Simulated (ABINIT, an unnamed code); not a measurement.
**Sn (I4_1/amd): phonons and their coupling to the electrons**

Aim: phonons of metallic Sn (I4_1/amd) and how strongly they couple to the electrons.

Main program and level: ABINIT 10.8.3; DFT PBE, scalar-relativistic, plane waves, PseudoDojo norm-conserving pseudopotentials.

This is a report of a sequence of runs, with most program output left out.

### Step 1. The starting structure

It takes space group I4_1/amd (No. 141, tetragonal). The conventional cell has a = 5.880 Å, b = 5.880 Å, c = 3.199 Å, α = 90.00°, β = 90.00°, γ = 90.00°. Nearest to Sn lie 6 Sn at 3.05 to 3.20 Å.

### Step 2. A probe with smearing

A first run with smearing and empty bands tells whether the crystal has a gap, which decides between fixed occupations and smearing later on.

probe.abi reads:

```
# ground state
tolvrs 1.0d-08
prtden 1
prtwf 1

# basis, mesh and filling
ecut 32.0
ngkpt 6 6 6
nshiftk 1
shiftk 0.0 0.0 0.0
istwfk *1
occopt 7
tsmear 0.005
nband 21
nstep 100
diemac 9.0
prtebands 0
prtgsr 0

# cell and atoms
acell 3*1.0 Angstrom
rprim 
    -2.940140455 2.940140455 1.599301989
    2.940140455 -2.940140455 1.599301989
    2.940140455 2.940140455 -1.599301989
ntypat 1
znucl 50
natom 2
typat 1 1
xred 
    0.75 0.25 0.5
    0.0 0.0 0.0
pp_dirpath "./pseudo"
pseudos "Sn.upf"
```

Command:

```bash
OMP_NUM_THREADS=1 mpirun -n 16 abinit probe.abi > probe.log
```

Wall time 5.7 s (16 MPI ranks of Arm Neoverse V2, shared host).

This step gave:

```
volume per atom   : 27.65 Å³
pressure          : 0.1085 GPa
gap on the k-mesh : 0 eV
```

No gap opens on this mesh, so smearing is kept; the printed pressure holds the stress of the finite basis too.

### Step 3. Relaxing the cell and atoms

The harmonic expansion needs vanishing forces, and a free crystal bears no stress, so cell and atoms are brought to rest. Stress is more sensitive to the basis than forces are: the last 3 Ha under the cutoff are smoothed with ecutsm, and the cutoff is raised above that of the later runs.

relax.abi reads:

```
# relaxation
ionmov 2
optcell 2
dilatmx 1.08
ntime 40
tolmxf 1.0d-05
tolvrs 1.0d-14
prtwf 0
prtden 0
chksymtnons 0

# basis, mesh and filling
ecut 40.0
ecutsm 3.0
ngkpt 10 10 10
nshiftk 1
shiftk 0.0 0.0 0.0
istwfk *1
occopt 7
tsmear 0.01
nband 21
nstep 100
diemac 1000000.0
prtebands 0
prtgsr 0

# cell and atoms
acell 3*1.0 Angstrom
rprim 
    -2.940140455 2.940140455 1.599301989
    2.940140455 -2.940140455 1.599301989
    2.940140455 2.940140455 -1.599301989
ntypat 1
znucl 50
natom 2
typat 1 1
xred 
    0.75 0.25 0.5
    0.0 0.0 0.0
pp_dirpath "./pseudo"
pseudos "Sn.upf"
```

Command:

```bash
OMP_NUM_THREADS=1 mpirun -n 16 abinit relax.abi > relax.log
```

Run time: 4.3 min. Hardware: 16 MPI ranks; 69 min of CPU time.

Relaxation path:

```tsv
step	energy less that of the first step (eV)	largest force (eV/Å)	volume (Å³)
1	0.0000	0.0000	55.30
2	-0.0024	0.0000	55.56
3	-0.0088	0.0000	56.99
4	-0.0089	0.0000	57.07
5	-0.0092	0.0000	57.20
6	-0.0095	0.0000	57.23
7	-0.0096	0.0000	57.13
8	-0.0097	0.0000	57.02
9	-0.0097	0.0000	56.99
```

```tsv
conventional cell, symmetrised	before	after	change
a (Å)	5.880	5.977	+1.6 %
b (Å)	5.880	5.977	+1.6 %
c (Å)	3.199	3.190	-0.3 %
volume (Å³/atom)	27.65	28.49	+3.1 %
```

Final coordinates:

```xyz
2
Lattice="-2.9885 2.9885 1.5952 2.9885 -2.9885 1.5952 2.9885 2.9885 -1.5952" Properties=species:S:1:pos:R:3 pbc="T T T"
Sn    0.0000    2.9885    0.7976
Sn    0.0000    0.0000    0.0000
```

Numbers from this step:

```yaml
volume_per_atom: 28.49 Å³
pressure: -4.13e-4 GPa
```

The volume changes by +3.1 % in this run and stands +3.1 % from the first cell.

### Step 4. Self-consistent run for the response

First-order wavefunctions inherit every error of the ground state, hence the very tight tolvrs. Smearing stays on, as the first look found no gap above 0.3 eV.

gs.abi reads:

```
# ground state
tolvrs 1.0d-16
prtden 1
prtwf 1

# basis, mesh and filling
ecut 32.0
ngkpt 10 10 10
nshiftk 1
shiftk 0.0 0.0 0.0
istwfk *1
occopt 7
tsmear 0.01
nband 21
nstep 100
diemac 1000000.0
prtebands 0
prtgsr 0

# cell and atoms
acell 3*1.0 Angstrom
rprim 
    -2.988549811 2.988549811 1.595180133
    2.988549811 -2.988549811 1.595180133
    2.988549811 2.988549811 -1.595180133
ntypat 1
znucl 50
natom 2
typat 1 1
xred 
    0.75 0.25 0.5
    0.0 0.0 0.0
pp_dirpath "./pseudo"
pseudos "Sn.upf"
```

Command:

```bash
OMP_NUM_THREADS=1 mpirun -n 16 abinit gs.abi > gs.log
```

The job ended after 21 s (16 MPI ranks).

This step gave:

```yaml
pressure: -1.302 GPa
```

The cell stands at -1.3 GPa: the relaxation ran with a smoothed and higher cutoff, and the difference is a stress of the finite basis.

### Step 5. Linear response at Γ

At q = 0 one unit cell holds all displacements. The response is solved for single atoms along the cell's directions, and symmetry skips those that follow from others. The crystal is treated as a metal, which screens a static field, so no field response is asked.

dfpt_gamma.abi reads:

```

# common to the responses
getwfk_filepath "gso_WFK"
kptopt 2
nqpt 1
qpt 0.0 0.0 0.0
asr 0
chneut 0

# displacements
rfphon 1
rfatpol 1 2
rfdir 1 1 1
tolvrs 1.0d-10
prtwf 0
prtpot 1

# basis, mesh and filling
ecut 32.0
ngkpt 10 10 10
nshiftk 1
shiftk 0.0 0.0 0.0
istwfk *1
occopt 7
tsmear 0.01
nband 21
nstep 100
diemac 1000000.0
prtebands 0
prtgsr 0

# cell and atoms
acell 3*1.0 Angstrom
rprim 
    -2.988549811 2.988549811 1.595180133
    2.988549811 -2.988549811 1.595180133
    2.988549811 2.988549811 -1.595180133
ntypat 1
znucl 50
natom 2
typat 1 1
xred 
    0.75 0.25 0.5
    0.0 0.0 0.0
pp_dirpath "./pseudo"
pseudos "Sn.upf"
```

Command:

```bash
OMP_NUM_THREADS=1 mpirun -n 16 abinit dfpt_gamma.abi > dfpt_gamma.log
```

It took 91 s on 16 MPI ranks.

This step gave:

```
largest acoustic frequency at the zone centre before the sum rule : -1.62 cm⁻¹
highest optical zone-centre mode (no LO-TO term)                  : 116.4 cm⁻¹
lowest optical zone-centre mode                                   : 40.43 cm⁻¹
```

The acoustic modes at Γ come out as far as 1.6 cm⁻¹ from zero, where they should vanish, a small numerical error.

### Step 6. Linear response on the mesh

Linear response treats each wavevector of the 2×2×2 mesh in the unit cell; the first-order potentials are kept for the electron-phonon matrix elements.

dfpt_q.abi reads:

```
ndtset 3

# wavevectors
qpt1 0.5 0.0 0.0
qpt2 0.5 0.5 0.0
qpt3 0.5 0.5 0.5

# displacements
getwfk_filepath "gso_WFK"
getwfq_filepath "gso_WFK"
kptopt 3
nqpt 1
rfphon 1
rfatpol 1 2
rfdir 1 1 1
tolvrs 1.0d-10
prtwf 0
prtpot 1

# basis, mesh and filling
ecut 32.0
ngkpt 10 10 10
nshiftk 1
shiftk 0.0 0.0 0.0
istwfk *1
occopt 7
tsmear 0.01
nband 21
nstep 100
diemac 1000000.0
prtebands 0
prtgsr 0

# cell and atoms
acell 3*1.0 Angstrom
rprim 
    -2.988549811 2.988549811 1.595180133
    2.988549811 -2.988549811 1.595180133
    2.988549811 2.988549811 -1.595180133
ntypat 1
znucl 50
natom 2
typat 1 1
xred 
    0.75 0.25 0.5
    0.0 0.0 0.0
pp_dirpath "./pseudo"
pseudos "Sn.upf"
```

Command:

```bash
OMP_NUM_THREADS=1 mpirun -n 16 abinit dfpt_q.abi > dfpt_q.log
```

Run time: 16 min. Hardware: 16 MPI ranks; 4.3 h of CPU time.

This step gave:

| Item | Value |
| --- | --- |
| lowest mode on the q mesh (acoustic ones at the zone centre apart) | 20.33 cm⁻¹ |

Frequencies (cm⁻¹) before the sum rule at the irreducible wavevectors but Γ, which is solved apart; negative means imaginary. Frequencies by wavevector:

```tsv
q (fractions)	star	mode 1	mode 2	mode 3	mode 4	mode 5	mode 6
0.5 0 0	4	32	68.47	71.34	103.1	111.1	115.8
0.5 0.5 0	2	27.85	27.85	94.74	94.74	98.89	98.89
0.5 0.5 0.5	1	20.33	20.33	38.41	38.41	128	128
```

### Step 7. Dispersion

anaddb transforms the dynamical matrices to force constants and back along the path; points of the mesh come back as solved, but for the sum rule and, in polar crystals, the LO-TO term at Γ; the rest is interpolation.

anaddb.abi reads:

```
ddb_filepath "all_DDB"
output_file "anaddb.abo"
outdata_prefix "anaddb"
ifcflag 1
ngqpt 2 2 2
nqshft 1
q1shft 0.0 0.0 0.0
asr 1
chneut 0
dipdip 0
dipquad 0
quadquad 0
enunit 0
eivec 0
nph1l 83
qph1l 
    0.0 0.0 0.0 1.0
    0.0 0.0 0.05 1.0
    0.0 0.0 0.1 1.0
    0.0 0.0 0.15 1.0
    0.0 0.0 0.2 1.0
    0.0 0.0 0.25 1.0
    0.0 0.0 0.3 1.0
    0.0 0.0 0.35 1.0
    0.0 0.0 0.4 1.0
    0.0 0.0 0.45 1.0
    0.0 0.0 0.5 1.0
    -0.05 0.05 0.5 1.0
    -0.1 0.1 0.5 1.0
    -0.15 0.15 0.5 1.0
    -0.2 0.2 0.5 1.0
    -0.25 0.25 0.5 1.0
    -0.3 0.3 0.5 1.0
    -0.35 0.35 0.5 1.0
    -0.4 0.4 0.5 1.0
    -0.45 0.45 0.5 1.0
    -0.5 0.5 0.5 1.0
    -0.45 0.45 0.45 1.0
    -0.4 0.4 0.4 1.0
    -0.35 0.35 0.35 1.0
    -0.3 0.3 0.3 1.0
    -0.25 0.25 0.25 1.0
    -0.2 0.2 0.2 1.0
    -0.15 0.15 0.15 1.0
    -0.1 0.1 0.1 1.0
    -0.05 0.05 0.05 1.0
    0.0 0.0 0.0 1.0
    0.0321226 0.0321226 -0.0321226 1.0
    0.0642452 0.0642452 -0.0642452 1.0
    0.0963678 0.0963678 -0.0963678 1.0
    0.12849039 0.12849039 -0.12849039 1.0
    0.16061299 0.16061299 -0.16061299 1.0
    0.19273559 0.19273559 -0.19273559 1.0
    0.22485819 0.22485819 -0.22485819 1.0
    0.25698079 0.25698079 -0.25698079 1.0
    0.28910339 0.28910339 -0.28910339 1.0
    0.32122599 0.32122599 -0.32122599 1.0
    -0.32122599 0.67877401 0.32122599 1.0
    -0.33910339 0.66089661 0.33910339 1.0
    -0.35698079 0.64301921 0.35698079 1.0
    -0.37485819 0.62514181 0.37485819 1.0
    -0.39273559 0.60726441 0.39273559 1.0
    -0.41061299 0.58938701 0.41061299 1.0
    -0.42849039 0.57150961 0.42849039 1.0
    -0.4463678 0.5536322 0.4463678 1.0
    -0.4642452 0.5357548 0.4642452 1.0
    -0.4821226 0.5178774 0.4821226 1.0
    -0.5 0.5 0.5 1.0
    0.0 0.0 0.5 1.0
    0.025 0.025 0.475 1.0
    0.05 0.05 0.45 1.0
    0.075 0.075 0.425 1.0
    0.1 0.1 0.4 1.0
    0.125 0.125 0.375 1.0
    0.15 0.15 0.35 1.0
    0.175 0.175 0.325 1.0
    0.2 0.2 0.3 1.0
    0.225 0.225 0.275 1.0
    0.25 0.25 0.25 1.0
    0.225 0.275 0.225 1.0
    0.2 0.3 0.2 1.0
    0.175 0.325 0.175 1.0
    0.15 0.35 0.15 1.0
    0.125 0.375 0.125 1.0
    0.1 0.4 0.1 1.0
    0.075 0.425 0.075 1.0
    0.05 0.45 0.05 1.0
    0.025 0.475 0.025 1.0
    0.0 0.5 0.0 1.0
    0.0 0.45 0.0 1.0
    0.0 0.4 0.0 1.0
    0.0 0.35 0.0 1.0
    0.0 0.3 0.0 1.0
    0.0 0.25 0.0 1.0
    0.0 0.2 0.0 1.0
    0.0 0.15 0.0 1.0
    0.0 0.1 0.0 1.0
    0.0 0.05 0.0 1.0
    0.0 0.0 0.0 1.0
```

mrgddb.in reads:

```
all_DDB
merged
4
dfpt_gammao_DDB
dfpt_qo_DS1_DDB
dfpt_qo_DS2_DDB
dfpt_qo_DS3_DDB
```

Command:

```bash
mrgddb < mrgddb.in > mrgddb.log
OMP_NUM_THREADS=1 anaddb anaddb.abi > anaddb.log
```

Wall time 0.52 s (1 thread).

Numbers from this step:

```yaml
lowest_frequency_on_the_path: 0 cm⁻¹
```

Anaddb. The phonon branches at the labelled points (cm⁻¹):

```tsv
point	branch 1	branch 2	branch 3	branch 4	branch 5	branch 6
Γ	0	0	0	40	116	116
halfway	19	23	59	63	112	114
X	28	28	95	95	99	99
halfway	28	28	61	61	120	120
M	20	20	38	38	128	128
halfway	23	33	37	89	96	126
Γ	0	0	0	40	116	116
halfway	7	7	81	84	112	112
Z	14	14	86	92	117	117
jump to Z0	14	14	86	92	117	117
halfway	18	18	58	64	125	125
M	20	20	38	38	128	128
jump to X	28	28	95	95	99	99
halfway	57	57	92	92	104	104
P	66	66	88	88	114	114
halfway	48	70	76	102	107	118
N	32	68	71	103	111	116
halfway	22	39	67	79	108	116
Γ	0	0	0	40	116	116
```

All branches are real along the path.

### Step 8. Density of states

Sums over the zone need many more wavevectors than were solved, so the interpolation is sampled on a dense mesh.

anaddb.abi reads:

```
ddb_filepath "all_DDB"
output_file "anaddb.abo"
outdata_prefix "anaddb"
ifcflag 1
ngqpt 2 2 2
nqshft 1
q1shft 0.0 0.0 0.0
asr 1
chneut 0
dipdip 0
dipquad 0
quadquad 0
prtdos 2
ng2qpt 16 16 11
dosdeltae 4.5563e-06
ntemper 11
temperinc 100.0
tempermin 0.0
```

Command:

```bash
OMP_NUM_THREADS=1 anaddb anaddb.abi > anaddb.log
```

Run time: 0.7 s. Hardware: 1 thread.

Read from the output:

- share of modes beyond 3i cm⁻¹ on the dense interpolated mesh: 0
- zero-point energy per atom: 14.17 meV
- heat capacity at 300 K: 24.62 J/(mol atoms K)
- vibrational entropy at 300 K: 53.28 J/(mol atoms K)

Tetrahedra. Table of phonon density of states by wavenumber; read off at these points:

```tsv
wavenumber (cm⁻¹)	phonon density of states (1/cm⁻¹/cell)
0.0	0
5.0	3.6e-4
10.0	0.00355
15.0	0.00964
20.0	0.0220
25.0	0.0445
30.0	0.0724
32.0	0.0839
35.0	0.0561
40.0	0.0483
45.0	0.0469
50.0	0.0454
55.0	0.0446
60.0	0.0452
65.0	0.0460
70.0	0.0294
75.0	0.0441
80.0	0.0556
82.0	0.0597
85.0	0.0499
90.0	0.0447
95.0	0.0407
100.0	0.0700
105.0	0.0530
110.0	0.0902
115.0	0.109
117.0	0.158
120.0	0.0566
125.0	0.0310
130.0	0
```

Harmonic thermodynamic functions per atom, summed over the density of states scaled to three modes an atom; melting is ignored. Thermodynamic functions:

```tsv
T (K)	F_vib (meV/atom)	S (J/mol-atom/K)	C_V (J/mol-atom/K)
0	14.17	0	0
50	11.44	13.33	16.73
100	0.71	27.12	22.27
200	-36.67	43.37	24.22
300	-87.08	53.28	24.62
400	-146.2	60.38	24.76
500	-211.7	65.92	24.83
600	-282.4	70.44	24.86
700	-357.5	74.28	24.88
800	-436.2	77.6	24.9
900	-518.2	80.54	24.91
1000	-603.1	83.16	24.91
```

At 300 K the heat capacity has reached 99 % of the Dulong-Petit value.

### Step 9. Levels on a dense mesh

The coupling is a sum over pairs of states at the Fermi level and needs a much denser mesh than the density does.

nscf.abi reads:

```
# bands on a dense mesh
iscf -2
getden_filepath "gso_DEN"
tolwfr 1.0d-16
nbdbuf 2
prtwf 1

# basis, mesh and filling
ecut 32.0
ngkpt 20 20 20
nshiftk 1
shiftk 0.0 0.0 0.0
istwfk *1
occopt 7
tsmear 0.01
nband 21
nstep 100
diemac 1000000.0
prtebands 0
prtgsr 0

# cell and atoms
acell 3*1.0 Angstrom
rprim 
    -2.988549811 2.988549811 1.595180133
    2.988549811 -2.988549811 1.595180133
    2.988549811 2.988549811 -1.595180133
ntypat 1
znucl 50
natom 2
typat 1 1
xred 
    0.75 0.25 0.5
    0.0 0.0 0.0
pp_dirpath "./pseudo"
pseudos "Sn.upf"
```

Command:

```bash
OMP_NUM_THREADS=1 mpirun -n 16 abinit nscf.abi > nscf.log
```

Wall time 70 s (16 MPI ranks); 19 min of CPU time.

### Step 10. Electron-phonon sums

The double-delta sum over the Fermi surface is done by tetrahedra, which need no width.

eph.abi reads:

```
# electron-phonon driver
optdriver 7
eph_task 1
getwfk_filepath "nscfo_WFK"
getddb_filepath "all_DDB"
getdvdb_filepath "all_DVDB"
ddb_ngqpt 2 2 2
eph_intmeth 2
eph_fsewin 0.15
symdynmat 0
dipdip 0
dipquad 0
quadquad 0
ph_ngqpt 12 12 12
ph_nqshift 1
ph_qshift 0.0 0.0 0.0
ph_intmeth 1
ph_smear 3.0 meV
ph_ndivsm 8
ph_nqpath 5
ph_qpath 
    0.0 0.0 0.0
    0.0 0.0 0.5
    -0.5 0.5 0.5
    0.0 0.0 0.0
    0.32122599 0.32122599 -0.32122599
prtphdos 0

# basis, mesh and filling
ecut 32.0
ngkpt 20 20 20
nshiftk 1
shiftk 0.0 0.0 0.0
istwfk *1
occopt 7
tsmear 0.01
nband 21
nstep 100
diemac 1000000.0
prtebands 0
prtgsr 0

# cell and atoms
acell 3*1.0 Angstrom
rprim 
    -2.988549811 2.988549811 1.595180133
    2.988549811 -2.988549811 1.595180133
    2.988549811 2.988549811 -1.595180133
ntypat 1
znucl 50
natom 2
typat 1 1
xred 
    0.75 0.25 0.5
    0.0 0.0 0.0
pp_dirpath "./pseudo"
pseudos "Sn.upf"
```

Command:

```bash
mrgdv merge all_DVDB dfpt_gammao_POT1 dfpt_qo_DS1_POT1 dfpt_qo_DS1_POT2 dfpt_qo_DS2_POT1 dfpt_qo_DS2_POT3 dfpt_qo_DS3_POT1
OMP_NUM_THREADS=1 mpirun -n 16 abinit eph.abi > eph.log
```

Elapsed: 80 s, on 16 MPI ranks; 21 min of CPU time.

Read from the output:

```yaml
electron_phonon_coupling_constant: 1.142
density_of_states_at_the_fermi_level: 1.002 states/eV/cell
logarithmic_mean_frequency_weighted_by_the_coupling: 80.2 K
```

Couplings of single modes at the solved wavevectors; frequencies and widths converted from Hartree. Mode couplings:

```tsv
q (fractions)	mode	frequency (cm⁻¹)	lambda	linewidth (GHz)
0 0 0	4	40.5	2.083	39.9
0 0 0	5	116.4	0.3388	53.73
0 0 0	6	116.4	0.3388	53.73
0.5 0 0	1	32	0.173	2.07
0.5 0 0	2	68.5	0.1576	8.64
0.5 0 0	3	71.3	0.1598	9.52
0.5 0 0	4	103.2	0.1315	16.37
0.5 0 0	5	111.1	0.0449	6.47
0.5 0 0	6	115.8	0.0653	10.24
0.5 0.5 0	1	27.9	0.1499	1.36
0.5 0.5 0	2	27.9	0.1483	1.35
0.5 0.5 0	3	94.7	0.0337	3.54
0.5 0.5 0	4	94.7	0.0358	3.76
0.5 0.5 0	5	98.9	0.096	10.98
0.5 0.5 0	6	98.9	0.0947	10.83
0.5 0.5 0.5	1	20.3	0.2464	1.19
0.5 0.5 0.5	2	20.3	0.2582	1.25
0.5 0.5 0.5	3	38.4	0.5262	9.1
0.5 0.5 0.5	4	38.4	0.527	9.11
0.5 0.5 0.5	5	128	0.372	71.33
0.5 0.5 0.5	6	128	0.404	77.46
```

The run also writes an interpolated α²F; it is smeared by 3 meV, which distorts soft spectra, and is not used here.

λ sums to 1.1 on the q mesh, where the acoustic modes at Γ count as zero; the strongest single coupling, 2.1, is that of mode 4 at q = (0 0 0) (the Gaussian sums give totals of 0.98 and 0.91).

### Step 11. Coupling on the Fermi surface

The same sum with Gaussians of 0.14 eV shows how far λ hangs on the way of summing.

Edit eph.abi of step 10 so:

```diff
@@ -7,3 +7,4 @@
 ddb_ngqpt 2 2 2
-eph_intmeth 2
+eph_intmeth 1
+eph_fsmear 0.005
 eph_fsewin 0.15
```

Command:

```bash
OMP_NUM_THREADS=1 mpirun -n 16 abinit eph.abi > eph.log
```

The job ended after 97 s (16 MPI ranks).

This step gave:

```
electron-phonon coupling constant                   : 0.9756
logarithmic mean frequency weighted by the coupling : 76.5 K
```

Couplings of single modes at the solved wavevectors; frequencies and widths converted from Hartree. Mode couplings:

```tsv
q (fractions)	mode	frequency (cm⁻¹)	lambda	linewidth (GHz)
0 0 0	4	40.5	1.417	27.15
0 0 0	5	116.4	0.2408	38.18
0 0 0	6	116.4	0.2408	38.18
0.5 0 0	1	32	0.2285	2.74
0.5 0 0	2	68.5	0.1412	7.75
0.5 0 0	3	71.3	0.1174	6.99
0.5 0 0	4	103.2	0.0781	9.72
0.5 0 0	5	111.1	0.0601	8.67
0.5 0 0	6	115.8	0.0773	12.12
0.5 0.5 0	1	27.9	0.2052	1.87
0.5 0.5 0	2	27.9	0.2052	1.87
0.5 0.5 0	3	94.7	0.046	4.83
0.5 0.5 0	4	94.7	0.046	4.83
0.5 0.5 0	5	98.9	0.1049	12
0.5 0.5 0	6	98.9	0.1049	12
0.5 0.5 0.5	1	20.3	0.2791	1.35
0.5 0.5 0.5	2	20.3	0.2791	1.35
0.5 0.5 0.5	3	38.4	0.2965	5.13
0.5 0.5 0.5	4	38.4	0.2965	5.13
0.5 0.5 0.5	5	128	0.2598	49.81
0.5 0.5 0.5	6	128	0.2598	49.81
```

The run also writes an interpolated α²F; it is smeared by 3 meV, which distorts soft spectra, and is not used here.

λ sums to 0.98 on the q mesh, where the acoustic modes at Γ count as zero, against 1.1 by tetrahedra; the strongest single coupling, 1.4, is that of mode 4 at q = (0 0 0).

### Step 12. Electron-phonon sums

The same sum with Gaussians of 0.27 eV shows how far λ hangs on the way of summing.

Edit eph.abi of step 11 so:

```diff
@@ -8,3 +8,3 @@
 eph_intmeth 1
-eph_fsmear 0.005
+eph_fsmear 0.01
 eph_fsewin 0.15
```

Run time: 96 s. Hardware: 16 MPI ranks; 26 min of CPU time.

This step gave:

* electron-phonon coupling constant: 0.9054
* logarithmic mean frequency weighted by the coupling: 78.6 K

[end of part 1 of 2]

[Host names and launcher messages were left out of these logs when they were recorded.]

[Logs are printed without paths, hosts, clocks, repeated set-up lines and the standing remarks that a program may print on its own settings, such as how far it seeks lower states.]

[Hosts, paths, dates, database ids (printed as entryN), source tags and the programs' standing remarks are cut or masked in the printed files.]
